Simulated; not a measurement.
# AcClO: band edges against volume

How does the volume move the gap of AcClO?

Program: an electronic-structure code. Level of theory: DFT LDA, scalar-relativistic, plane waves, PAW. Results are calculated unless marked as measured.

The database entry behind the starting cell is an old determination (1949), so it need not match the best structure at ambient conditions.

## Step 1: The starting structure

It takes space group P4/nmm (No. 129, tetragonal). The conventional cell has a = 4.250 Å, b = 4.250 Å, c = 7.080 Å, α = 90.00°, β = 90.00°, γ = 90.00°. Nearest to Ac lie 4 O at 2.48 Å and 6 Cl at 3.26 to 3.82 Å. Nearest to Cl lie 6 Ac at 3.26 to 3.82 Å and 4 O at 3.32 Å. Nearest to O lie 4 Ac at 2.48 Å. Farther neighbours and most contacts between anions are not listed.

## Step 2: The cell as tabulated

The cell keeps its given size, so that the results do not carry the functional's error in volume. The ions relax in it.

input.yaml reads:

```yaml
crystal:
  lattice:
    - [4.25, 0.0, 0.0]
    - [0.0, 4.25, 0.0]
    - [0.0, 0.0, 7.08]
  atoms:
    - { symbol: Ac, position: [0.0, 0.5, 0.18] }
    - { symbol: Ac, position: [0.5, 0.0, 0.82] }
    - { symbol: Cl, position: [0.0, 0.5, 0.64] }
    - { symbol: Cl, position: [0.5, 0.0, 0.36] }
    - { symbol: O, position: [0.0, 0.0, 0.0] }
    - { symbol: O, position: [0.5, 0.5, 0.0] }
kpoints:
  mp_grid: { grid: [6, 6, 4] }
hamiltonian:
  xc: lda
scf:
  occupations: { method: gaussian, width: 0.02 }
output:
  forces: true
  stress: true
  eigenvalues: true
  populations: true
relax:
  adjacent_minimum: "off"
  f_tol: 0.001
  max_steps: 60
```

Started as:

```sh
$ dft run input.yaml --threads 4 --pin off --max-ram 9216MiB --backend cpu --events-out ev --progress --plain --runs-dir out
```

Numbers of over 12 decimals in the logs are rounded to 6 here.

Output:

```text
Warning: output.stress: scf.convergence.dr2_threshold = 1e-9 eV (the default of a walk held to its f_tol) is looser than the 6e-10 eV advised for a printed stress (1e-10 eV for each atom of the cell: 6). What an SCF threshold leaves in a stress goes as its square root, and in the free energy as the threshold itself, and one threshold admits the most on a small cell: [figures from the program's tests cut] Every solve  [...]
Ac: projections on atomic orbitals take those of the free atom [Xe 4f14] 5d10 5f0 6s2 6p6 6d1 7s2, of charge +0.00 (hamiltonian.pseudopotentials.projection_atoms); the dataset's partial waves leave at most 8.6e-6 of an orbital's norm unspanned inside its sphere
Engine: dft, x86_64-unknown-linux-gnu
Pseudopotentials: kind: paw
Pseudopotential: Ac, paw, valence charge 21, recommended cutoff 590 eV (normal), Ac.paw
Pseudopotential: Cl, paw, valence charge 7, recommended cutoff 420 eV (normal), Cl.paw
Pseudopotential: O, paw, valence charge 6, recommended cutoff 420 eV (normal), O.paw
Functional definition: SPW92
  exchange = slater_x
  correlation = pw_c
Crystal: 6 atoms, lattice volume = 127.883 Å³
Basis set: ecut = 590 eV, 4193 PW (Γ)
Bands: 41, of which v1, the nominal top of the filled ones, is band 34 counted from 1 (33 counted from 0)
Symmetry: 16 space group operations
Space group: P4/nmm (ITA 129), of the structure as read, at distance tolerance 5.0e-5 Å
k-points: 30 of 144
Non-local potential: Ac, projectors of the file, l = 0: 3, l = 1: 3, l = 2: 3, l = 3: 3
Non-local potential: Cl, projectors of the file, l = 0: 2, l = 1: 2, l = 2: 2
Non-local potential: O, projectors of the file, l = 0: 2, l = 1: 2, l = 2: 1
PAW form: soft (Blöchl's): semilocal exchange-correlation on the pseudo side does not see the compensation charge
PAW frozen core: Ac, regenerated for the run's functional, and the local potential with it (the file was generated under x = pbe(κ = 0.804, μ = 0.219515), c = pbe(β = 0.066725))
PAW frozen core: Cl, regenerated for the run's functional, and the local potential with it (the file was generated under x = pbe(κ = 0.804, μ = 0.219515), c = pbe(β = 0.066725))
PAW frozen core: O, regenerated for the run's functional, and the local potential with it (the file was generated under x = pbe(κ = 0.804, μ = 0.219515), c = pbe(β = 0.066725))
PAW one-centre angular grid: Ac, 590 points (default); XC on 64 Gauss nodes
PAW one-centre angular grid: Cl, 110 points (default); XC on 64 Gauss nodes
PAW one-centre angular grid: O, 110 points (default); XC on 64 Gauss nodes
Initial density: superposition of atomic densities (chi_scale 0.1, normalization cell, long waves kept (reshape's long-wave potential 0.03 eV rms))
Initial wavefunctions: pseudopotential atomic-orbital guess
Functional: x = slater, c = lda
SCF iter   1: F=—  HF=-34570.639095 eV  |F-HF|=—  |Δ(HF+E_count)|=         —  Δρ=7.02e-2  dr2=1.58e1  ethr=3.10e-3  ⟨swp⟩=16.8  Hψ=8235  notcnv=0
preconditioner: auto → Resta (q_TF=auto, 2.456 Å⁻¹)  ε∞=4.3  [insulator: Δε(μ)=2.464 eV  Ē_g=12.035 eV  σ=0.020 eV  W_gap=1.00  n_scr=36 (ndim 8)  ℏωp=21.8 eV  f_vac=0.000  D(μ)=0.00/eV (n_scr^D=0)  ε∞_Penn≈4.3]
SCF iter   2: F=—  HF=-34566.452974 eV  |F-HF|=—  |Δ(HF+E_count)|=    4.19e0  Δρ=2.56e-2  dr2=2.48e0  ethr=3.10e-3  ⟨swp⟩=6.3  Hψ=3113  notcnv=0  defer=69
SCF iter   3: F=—  HF=-34565.562441 eV  |F-HF|=—  |Δ(HF+E_count)|=   8.91e-1  Δρ=1.38e-2  dr2=3.93e-1  ethr=3.10e-3  ⟨swp⟩=5.3  Hψ=2530  notcnv=0  defer=69
SCF iter   4: F=—  HF=-34565.423078 eV  |F-HF|=—  |Δ(HF+E_count)|=   1.39e-1  Δρ=8.97e-3  dr2=1.15e-1  ethr=5.77e-4  ⟨swp⟩=5.5  Hψ=2450  notcnv=0  defer=69
SCF iter   5: F=—  HF=-34565.396729 eV  |F-HF|=—  |Δ(HF+E_count)|=   2.63e-2  Δρ=2.54e-3  dr2=6.83e-3  ethr=1.68e-4  ⟨swp⟩=4.8  Hψ=2384  notcnv=0  defer=70
SCF iter   6: F=—  HF=-34565.396420 eV  |F-HF|=—  |Δ(HF+E_count)|=   3.09e-4  Δρ=4.03e-4  dr2=2.47e-4  ethr=1.00e-5  ⟨swp⟩=2.7  Hψ=2173  notcnv=0  defer=69
SCF iter   7: F=—  HF=-34565.396458 eV  |F-HF|=—  |Δ(HF+E_count)|=   3.77e-5  Δρ=8.21e-5  dr2=9.08e-6  ethr=3.63e-7  ⟨swp⟩=2.1  Hψ=1597  notcnv=0  defer=69
SCF iter   8: F=—  HF=-34565.396503 eV  |F-HF|=—  |Δ(HF+E_count)|=   4.51e-5  Δρ=3.07e-5  dr2=1.01e-6  ethr=1.34e-8  ⟨swp⟩=2.0  Hψ=1946  notcnv=0  defer=69
SCF iter   9: F=-34565.396503 eV  HF=-34565.396503 eV  |F-HF|=5.82e-9  |Δ(HF+E_count)|=   3.14e-8  Δρ=5.04e-6  dr2=2.29e-8  ethr=1.47e-10  ⟨swp⟩=18.7  Hψ=9697  notcnv=0
SCF 1 converged in 9 iterations: F = -34565.396503 eV  dr2 = 2.29e-8
  greatest PAW one-centre occupation: 0.994 electrons in one spin orbital (limit 2), on the Ac atom at site 1 (counted from 0), in its partial waves of l = 2
relax step   1: F+E_penalty+E_count = -34565.39650274 eV  Δ(F+E_penalty+E_count) = +0.000e0 eV  max|allowed force component| = 5.443e-1 eV/Å  Δτ_max = 0.0000 Å  (9 SCF iters, dr2 threshold 1.00e-7 eV, accepted)
Initial density: handed on by an earlier stage of this run
Initial wavefunctions: those handed on with the density
iter 1 solved again at ethr=6.14e-4 eV; its pass at ethr=3.10e-3 eV (dr2=4.17e-1 eV) is discarded
SCF iter   1: F=—  HF=-34565.387817 eV  |F-HF|=—  |Δ(HF+E_count)|=         —  Δρ=1.51e-2  dr2=4.29e-1  ethr=6.14e-4  ⟨swp⟩=1.0  Hψ=6201  notcnv=0  defer=60
preconditioner: auto → Resta (q_TF=auto, 2.456 Å⁻¹)  ε∞=3.7  [insulator: Δε(μ)=4.980 eV  Ē_g=13.198 eV  σ=0.020 eV  W_gap=1.00  n_scr=36 (ndim 8)  ℏωp=21.8 eV  f_vac=0.029  D(μ)=0.00/eV (n_scr^D=0)  ε∞_Penn≈3.7]
SCF iter   2: F=—  HF=-34565.284646 eV  |F-HF|=—  |Δ(HF+E_count)|=   1.03e-1  Δρ=6.94e-3  dr2=4.67e-2  ethr=6.14e-4  ⟨swp⟩=3.5  Hψ=1961  notcnv=0  defer=60
SCF iter   3: F=—  HF=-34565.270582 eV  |F-HF|=—  |Δ(HF+E_count)|=   1.41e-2  Δρ=3.23e-3  dr2=1.04e-2  ethr=6.87e-5  ⟨swp⟩=3.8  Hψ=2352  notcnv=0  defer=74
SCF iter   4: F=—  HF=-34565.268051 eV  |F-HF|=—  |Δ(HF+E_count)|=   2.53e-3  Δρ=8.02e-4  dr2=3.91e-4  ethr=1.53e-5  ⟨swp⟩=2.8  Hψ=1888  notcnv=0  defer=74
SCF iter   5: F=—  HF=-34565.267991 eV  |F-HF|=—  |Δ(HF+E_count)|=   6.05e-5  Δρ=1.23e-4  dr2=2.50e-5  ethr=5.75e-7  ⟨swp⟩=2.8  Hψ=2372  notcnv=0  defer=74
SCF iter   6: F=-34565.267993 eV  HF=-34565.267993 eV  |F-HF|=1.73e-7  |Δ(HF+E_count)|=   2.08e-6  Δρ=2.67e-5  dr2=1.12e-6  ethr=2.72e-8  ⟨swp⟩=14.4  Hψ=6440  notcnv=0
SCF 2 converged in 6 iterations: F = -34565.267993 eV  dr2 = 1.12e-6
relax step   2: F+E_penalty+E_count = -34565.26799270 eV  Δ(F+E_penalty+E_count) = +1.285e-1 eV  max|allowed force component| = 1.649e0 eV/Å  Δτ_max = 0.1169 Å  (6 SCF iters, dr2 threshold 1.85e-5 eV, rejected (line search))
SCF iter   1: F=—  HF=-34565.476788 eV  |F-HF|=—  |Δ(HF+E_count)|=         —  Δρ=1.16e-2  dr2=2.47e-1  ethr=2.93e-3  ⟨swp⟩=5.5  Hψ=3298  notcnv=0  defer=68
preconditioner: auto → Resta (q_TF=auto, 2.456 Å⁻¹)  ε∞=3.8  [insulator: Δε(μ)=4.072 eV  Ē_g=12.979 eV  σ=0.020 eV  W_gap=1.00  n_scr=36 (ndim 8)  ℏωp=21.8 eV  f_vac=0.015  D(μ)=0.00/eV (n_scr^D=0)  ε∞_Penn≈3.8]
SCF iter   2: F=—  HF=-34565.429759 eV  |F-HF|=—  |Δ(HF+E_count)|=   4.70e-2  Δρ=5.51e-3  dr2=2.72e-2  ethr=3.63e-4  ⟨swp⟩=3.1  Hψ=2227  notcnv=0  defer=72
SCF iter   3: F=—  HF=-34565.422687 eV  |F-HF|=—  |Δ(HF+E_count)|=   7.07e-3  Δρ=2.51e-3  dr2=6.06e-3  ethr=4.00e-5  ⟨swp⟩=3.6  Hψ=2118  notcnv=0  defer=72
SCF iter   4: F=—  HF=-34565.421059 eV  |F-HF|=—  |Δ(HF+E_count)|=   1.63e-3  Δρ=6.11e-4  dr2=2.38e-4  ethr=8.91e-6  ⟨swp⟩=2.5  Hψ=1845  notcnv=0  defer=72
SCF iter   5: F=—  HF=-34565.421002 eV  |F-HF|=—  |Δ(HF+E_count)|=   5.74e-5  Δρ=8.77e-5  dr2=1.66e-5  ethr=3.51e-7  ⟨swp⟩=2.9  Hψ=2303  notcnv=0  defer=72
SCF iter   6: F=—  HF=-34565.421040 eV  |F-HF|=—  |Δ(HF+E_count)|=   3.80e-5  Δρ=2.27e-5  dr2=8.77e-7  ethr=2.44e-8  ⟨swp⟩=2.0  Hψ=1539  notcnv=0  defer=72
SCF iter   7: F=-34565.421040 eV  HF=-34565.421040 eV  |F-HF|=9.46e-9  |Δ(HF+E_count)|=   2.23e-9  Δρ=6.69e-6  dr2=5.23e-8  ethr=1.47e-10  ⟨swp⟩=15.1  Hψ=7158  notcnv=0
SCF 3 converged in 7 iterations: F = -34565.421040 eV  dr2 = 5.23e-8
relax step   3: F+E_penalty+E_count = -34565.42103951 eV  Δ(F+E_penalty+E_count) = -2.454e-2 eV  max|allowed force component| = 5.757e-2 eV/Å  Δτ_max = 0.0340 Å  (7 SCF iters, dr2 threshold 1.00e-7 eV, accepted)
[...]
relax step   4: F+E_penalty+E_count = -34565.42181273 eV  Δ(F+E_penalty+E_count) = -7.732e-4 eV  max|allowed force component| = 2.660e-2 eV/Å  Δτ_max = 0.0077 Å  (4 SCF iters, dr2 threshold 2.07e-7 eV, accepted)
[...]
relax step   5: F+E_penalty+E_count = -34565.42206241 eV  Δ(F+E_penalty+E_count) = -2.497e-4 eV  max|allowed force component| = 7.084e-4 eV/Å  Δτ_max = 0.0075 Å  (5 SCF iters, dr2 threshold 4.42e-8 eV, accepted)
iter 1 solved again at ethr=1.52e-11 eV; its pass at ethr=3.10e-3 eV (dr2=1.03e-8 eV) is discarded
SCF iter   1: F=—  HF=-34565.422062 eV  |F-HF|=—  |Δ(HF+E_count)|=         —  Δρ=2.95e-6  dr2=1.03e-8  ethr=1.52e-11  ⟨swp⟩=1.0  Hψ=3180  notcnv=0
preconditioner: auto → Resta (q_TF=auto, 2.456 Å⁻¹)  ε∞=3.8  [insulator: Δε(μ)=4.330 eV  Ē_g=13.052 eV  σ=0.020 eV  W_gap=1.00  n_scr=36 (ndim 8)  ℏωp=21.8 eV  f_vac=0.020  D(μ)=0.00/eV (n_scr^D=0)  ε∞_Penn≈3.8]
SCF iter   2: F=—  HF=-34565.422062 eV  |F-HF|=—  |Δ(HF+E_count)|=  2.18e-11  Δρ=1.76e-6  dr2=3.99e-9  ethr=1.52e-11  ⟨swp⟩=1.0  Hψ=1160  notcnv=0
SCF iter   3: F=-34565.422062 eV  HF=-34565.422062 eV  |F-HF|=3.06e-10  |Δ(HF+E_count)|=  4.15e-10  Δρ=6.15e-7  dr2=4.32e-10  ethr=1.47e-12  ⟨swp⟩=3.7  Hψ=5170  notcnv=0
SCF 6 converged in 3 iterations: F = -34565.422062 eV  dr2 = 4.32e-10
relax step   6: F+E_penalty+E_count = -34565.42206241 eV  Δ(F+E_penalty+E_count) = -1.601e-9 eV  max|allowed force component| = 7.097e-4 eV/Å  Δτ_max = 0.0000 Å  (3 SCF iters, accepted)
SCF converged after 3 iterations
Free energy (F): -34565.422062 eV
Harris-Foulkes:  -34565.422062 eV  (|F-HF|=3.06e-10)
Internal energy: -34565.422062 eV  (E = F + TS)
E sigma→0 (E₀):  -34565.422062 eV
Fermi energy:    10.923936 eV
--- Per-component energies (eV) ---
  E_band       = -1236.415166
  E_kinetic    = 1470.031936
  E_local      = -8529.065600  (includes V_loc(G=0)·N_el)
  E_nonlocal   = 1437.956876
  E_hartree    = 3109.337670
  E_xc         = -1587.419118
  E_vxc        = -884.968708  (∫ρ·V_xc dr)
  E_paw        = -24139.279765  (= ΣΔE_a)
  E_vpaw       = -949.046174  (= ΣTr[D̂ρ^β])
  E_aug_tail   = 0.001934  (compensation charges beyond the density's cutoff)
  E_ewald      = -6328.280017
  E_core_change = 1.294021  (= ΣΔE_core)
  E_smearing   = -0.000000  (= −TS)
  E_closure    = -0.000000  (closes the sum)
  Σ components = -34565.422062   (vs F -34565.422062, Δ=0.00e0)
--- Forces (eV/Å), atoms counted from 1 ---
  atom   1  Ac     0.00000000     0.00000000     0.00026549
  atom   2  Ac     0.00000000     0.00000000    -0.00026549
  atom   3  Cl     0.00000000     0.00000000    -0.00070971
  atom   4  Cl     0.00000000     0.00000000     0.00070971
  atom   5  O      0.00000000     0.00000000    -0.00000000
  atom   6  O      0.00000000     0.00000000     0.00000000
  max |Σ_I F_I| component: 8.33e-17 eV/Å
--- Stress (GPa, compression-positive) ---
       -4.178405       0.000000       0.000000
        0.000000      -4.178405       0.000000
        0.000000       0.000000      -3.559185
  P = ⅓ Tr σ = -3.9720 GPa (-39.720 kbar)
--- Band table (eV; the first three rows and the last of 30) ---
  k-point 0: bands = [... 30 lower, 7.6825, 8.3501, 8.7590, 8.7590, 13.0887, 13.5655, 14.4383, 14.7782, ... 3 higher]
  k-point 1: bands = [... 30 lower, 7.7660, 8.1134, 8.7043, 8.7043, 13.3296, 13.9495, 14.7386, 14.8255, ... 3 higher]
  k-point 2: bands = [... 30 lower, 7.8690, 7.8690, 8.6339, 8.6339, 13.9239, 14.0170, 14.6263, 14.8823, ... 3 higher]
  k-point 29: bands = [... 30 lower, 8.2666, 8.2666, 8.5853, 8.5853, 15.2668, 15.2668, 15.4165, 15.4165, ... 3 higher]
--- Relaxed structure (6 steps of the walk, 5 accepted, 0 SCFs on fresh bases) ---
  F+E_penalty+E_count = -34565.42206241 eV   max|allowed force component| = 7.097e-4 eV/Å
  atoms:
    - { symbol: Ac, position: [0, 0.5, 0.176165] }
    - { symbol: Ac, position: [0.5, 0, 0.823835] }
    - { symbol: Cl, position: [0, 0.5, 0.633051] }
    - { symbol: Cl, position: [0.5, 0, 0.366949] }
    - { symbol: O, position: [0, 0, 0.0] }
    - { symbol: O, position: [0.5, 0.5, 0.0] }
--- Löwdin populations: 6 sites ---
  site symbol       q [e]
     0     Ac     20.4408
     1     Ac     20.4408
     2     Cl      7.1274
     3     Cl      7.1274
     4      O      6.3906
     5      O      6.3906
  spilling = 0.001214 (of n_electrons = 68.000000)
```

Wall time 8.2 s (4 threads of AMD EPYC 9R45, shared host); peak memory 0.91 GiB.

The steps of the relaxation:

```
step  energy less that of the first step (eV)  largest force component (eV/Å)
   1                                   0.0000                          0.5443
   2                                   0.1285                          1.6486
   3                                  -0.0245                          0.0576
   4                                  -0.0253                          0.0266
   5                                  -0.0256                          0.0007
   6                                  -0.0256                          0.0007
```

Relaxation step 2 was tried and not accepted.

The run keeps the 16 symmetry operations that it works with, so distortions that break them were not tested.

The atoms that moved most (Å):

```
atom     dx     dy      dz  length
 Cl3  0.000  0.000  -0.049   0.049
 Cl4  0.000  0.000   0.049   0.049
 Ac1  0.000  0.000  -0.027   0.027
 Ac2  0.000  0.000   0.027   0.027
```

Final coordinates:

```xyz
6
Lattice="4.2500 0.0000 0.0000 0.0000 4.2500 0.0000 0.0000 0.0000 7.0800" Properties=species:S:1:pos:R:3 pbc="T T T"
Ac    0.0000    2.1250    1.2472
Ac    2.1250    0.0000    5.8328
Cl    0.0000    2.1250    4.4820
Cl    2.1250    0.0000    2.5980
O     0.0000    0.0000    0.0000
O     2.1250    2.1250    0.0000
```

Numbers from this step:

| Property | Result |
| --- | --- |
| free energy | -34565.4221 eV |
| pressure | -3.972 GPa |
| energy per atom | -5760.9037 eV |
| volume per atom | 21.31 Å³/atom |
| VBM k | 0.1667, 0.1667, 0 |
| CBM k | 0, 0, 0 |
| gap on the ground-state mesh | 4.330 eV |
| direct gap on the ground-state mesh | 4.330 eV |

The relaxation ends 4.3 meV an atom lower, with a largest force component of 7.1e-4 eV/Å.

## Step 3: Curvature at the band edges

The curvature is taken from levels at small steps around each extremum, in 13 directions and at two step lengths.

input.yaml reads:

```yaml
crystal:
  lattice:
    - [4.25, 0.0, 0.0]
    - [0.0, 4.25, 0.0]
    - [0.0, 0.0, 7.08]
  atoms:
    - { symbol: Ac, position: [0.0, 0.5, 0.1761645977] }
    - { symbol: Ac, position: [0.5, 0.0, 0.8238354023] }
    - { symbol: Cl, position: [0.0, 0.5, 0.6330509267] }
    - { symbol: Cl, position: [0.5, 0.0, 0.3669490733] }
    - { symbol: O, position: [0.0, 0.0, 0.0] }
    - { symbol: O, position: [0.5, 0.5, 0.0] }
kpoints:
  mp_grid: { grid: [6, 6, 4] }
hamiltonian:
  xc: lda
scf:
  occupations: { method: gaussian, width: 0.01 }
  n_extra_bands: 12
output:
  eigenvalues: true
  eigenstates:
    kpoints:
      - [0.0, 0.0, 0.0]
      - [0.005411268, 0.0, 0.0]
      - [0.0, 0.005411268, 0.0]
      - [0.0, 0.0, 0.009014536]
      - [0.003826344, 0.003826344, 0.0]
      - [0.003826344, -0.003826344, 0.0]
      - [0.003826344, 0.0, 0.00637424]
      - [0.003826344, 0.0, -0.00637424]
      [... 151 more points cut here ...]
checkpoint:
  read: start.run
  write: ck
  compress: false
  write_wavefunctions: false
  write_every: 100000
```

Output:

```text
[...]
Crystal: 6 atoms, lattice volume = 127.883 Å³
Basis set: ecut = 590 eV, 4193 PW (Γ)
Bands: 46, of which v1, the nominal top of the filled ones, is band 34 counted from 1 (33 counted from 0)
Symmetry: 16 space group operations
[...]
k-points: 30 of 144
[...]
SCF iter   1: F=—  HF=-34565.422063 eV  |F-HF|=—  |Δ(HF+E_count)|=         —  Δρ=8.60e-7  dr2=7.98e-10  ethr=5.86e-8  ⟨swp⟩=7.1  Hψ=13023  notcnv=0  defer=1
eigensolver tolerance schedule: the retry pair's looser diagonalisation over-reported the residual by 49961.90 of it (diagonalisation noise at 17.12 of the residual, at the tolerance the schedule requests for it); recorded, not acted on — ethr = c·dr2/N_el stays at c = 1.0e-1
[...]
SCF iter   2: F=-34565.422062 eV  HF=-34565.422062 eV  |F-HF|=2.84e-10  |Δ(HF+E_count)|=   8.58e-7  Δρ=5.73e-7  dr2=3.63e-10  ethr=1.17e-12  ⟨swp⟩=10.4  Hψ=6900  notcnv=0
SCF 1 converged in 2 iterations: F = -34565.422062 eV  dr2 = 3.63e-10
[...]
NSCF: frozen V_eff on 159 k-points
SCF converged after 2 iterations
Free energy (F): -34565.422062 eV
[...]
Internal energy: -34565.422062 eV  (E = F + TS)
E sigma→0 (E₀):  -34565.422062 eV
Fermi energy:    10.923883 eV
[...]
--- Band table (eV; the first three rows and the last of 30) ---
  k-point 0: bands = [... 30 lower, 7.6825, 8.3501, 8.7591, 8.7591, 13.0887, 13.5655, 14.4383, 14.7782, ... 8 higher]
  k-point 1: bands = [... 30 lower, 7.7660, 8.1134, 8.7043, 8.7043, 13.3296, 13.9495, 14.7386, 14.8255, ... 8 higher]
  k-point 2: bands = [... 30 lower, 7.8690, 7.8690, 8.6339, 8.6339, 13.9239, 14.0170, 14.6263, 14.8823, ... 8 higher]
  k-point 29: bands = [... 30 lower, 8.2666, 8.2666, 8.5853, 8.5853, 15.2668, 15.2668, 15.4165, 15.4165, ... 8 higher]
```

It took 5.9 s on 4 threads; peak memory 1.2 GiB; 23 s of CPU time.

Numbers from this step:

```yaml
gap: 4.315 eV
least_direct_gap_at_the_extrema: 4.330 eV
```

Principal masses from central differences at 0.008 and 0.03 1/Å; none where several bands meet, where no mass tensor could be fitted or where the gap at the point is too small for a parabola. Band extrema:

```
      band          point      k1      k2    k3  valleys in the zone  degeneracy  E - E_VBM (eV)  direct gap there (eV)  m1 (m_e)  m2 (m_e)  m3 (m_e)  DOS mass of one valley (m_e)  conductivity mass (m_e)  non-parabolicity (1/eV)
conduction              Γ       0       0     0                    1           1           4.315                   4.33     0.455     0.455     0.756                         0.539                    0.525                        -
   valence  (0,0.22,-0.5)       0  0.2224  -0.5                    4           1               0                    5.5       1.1      1.75      2.82                          1.76                     1.64                        -
   valence       Γ-M 0.48  0.2413  0.2413     0                    4           1         -0.0113                  5.846      0.61      10.1        13                           4.3                     1.65                        -
```

Cartesian directions of the cell. Directional masses, by row:

```
      band          point  branch from the edge  offset from the edge (eV)  m along 100 (m_e)  m along 010 (m_e)  m along 001 (m_e)  m along 110 (m_e)  m along 101 (m_e)  m along 011 (m_e)  m along 111 (m_e)
conduction              Γ                     1                          0              0.455              0.455              0.756              0.455              0.568              0.568              0.525
   valence  (0,0.22,-0.5)                     1                          0               2.82                1.1               1.75               1.59               2.16               1.36               1.64
   valence       Γ-M 0.48                     1                          0               1.15               1.15               12.7               10.1               2.11               2.11               10.8
```

The refined gap is 4.315 eV, 15 meV under the value on the ground-state mesh, which misses an extremum. Spin–orbit coupling is left out, and with these heavy atoms it can move the edges and change the masses.

(Continued in part 2 of 4.)

[Launcher and loader lines and one remark on files are left out of these logs.]

[Logs are printed without paths, hosts, clocks, repeated set-up lines and the standing remarks that a program may print on its own settings, such as how far it seeks lower states.]

[Hosts, paths, dates, database ids (printed as entryN), source tags and the programs' standing remarks are cut or masked in the printed files.]
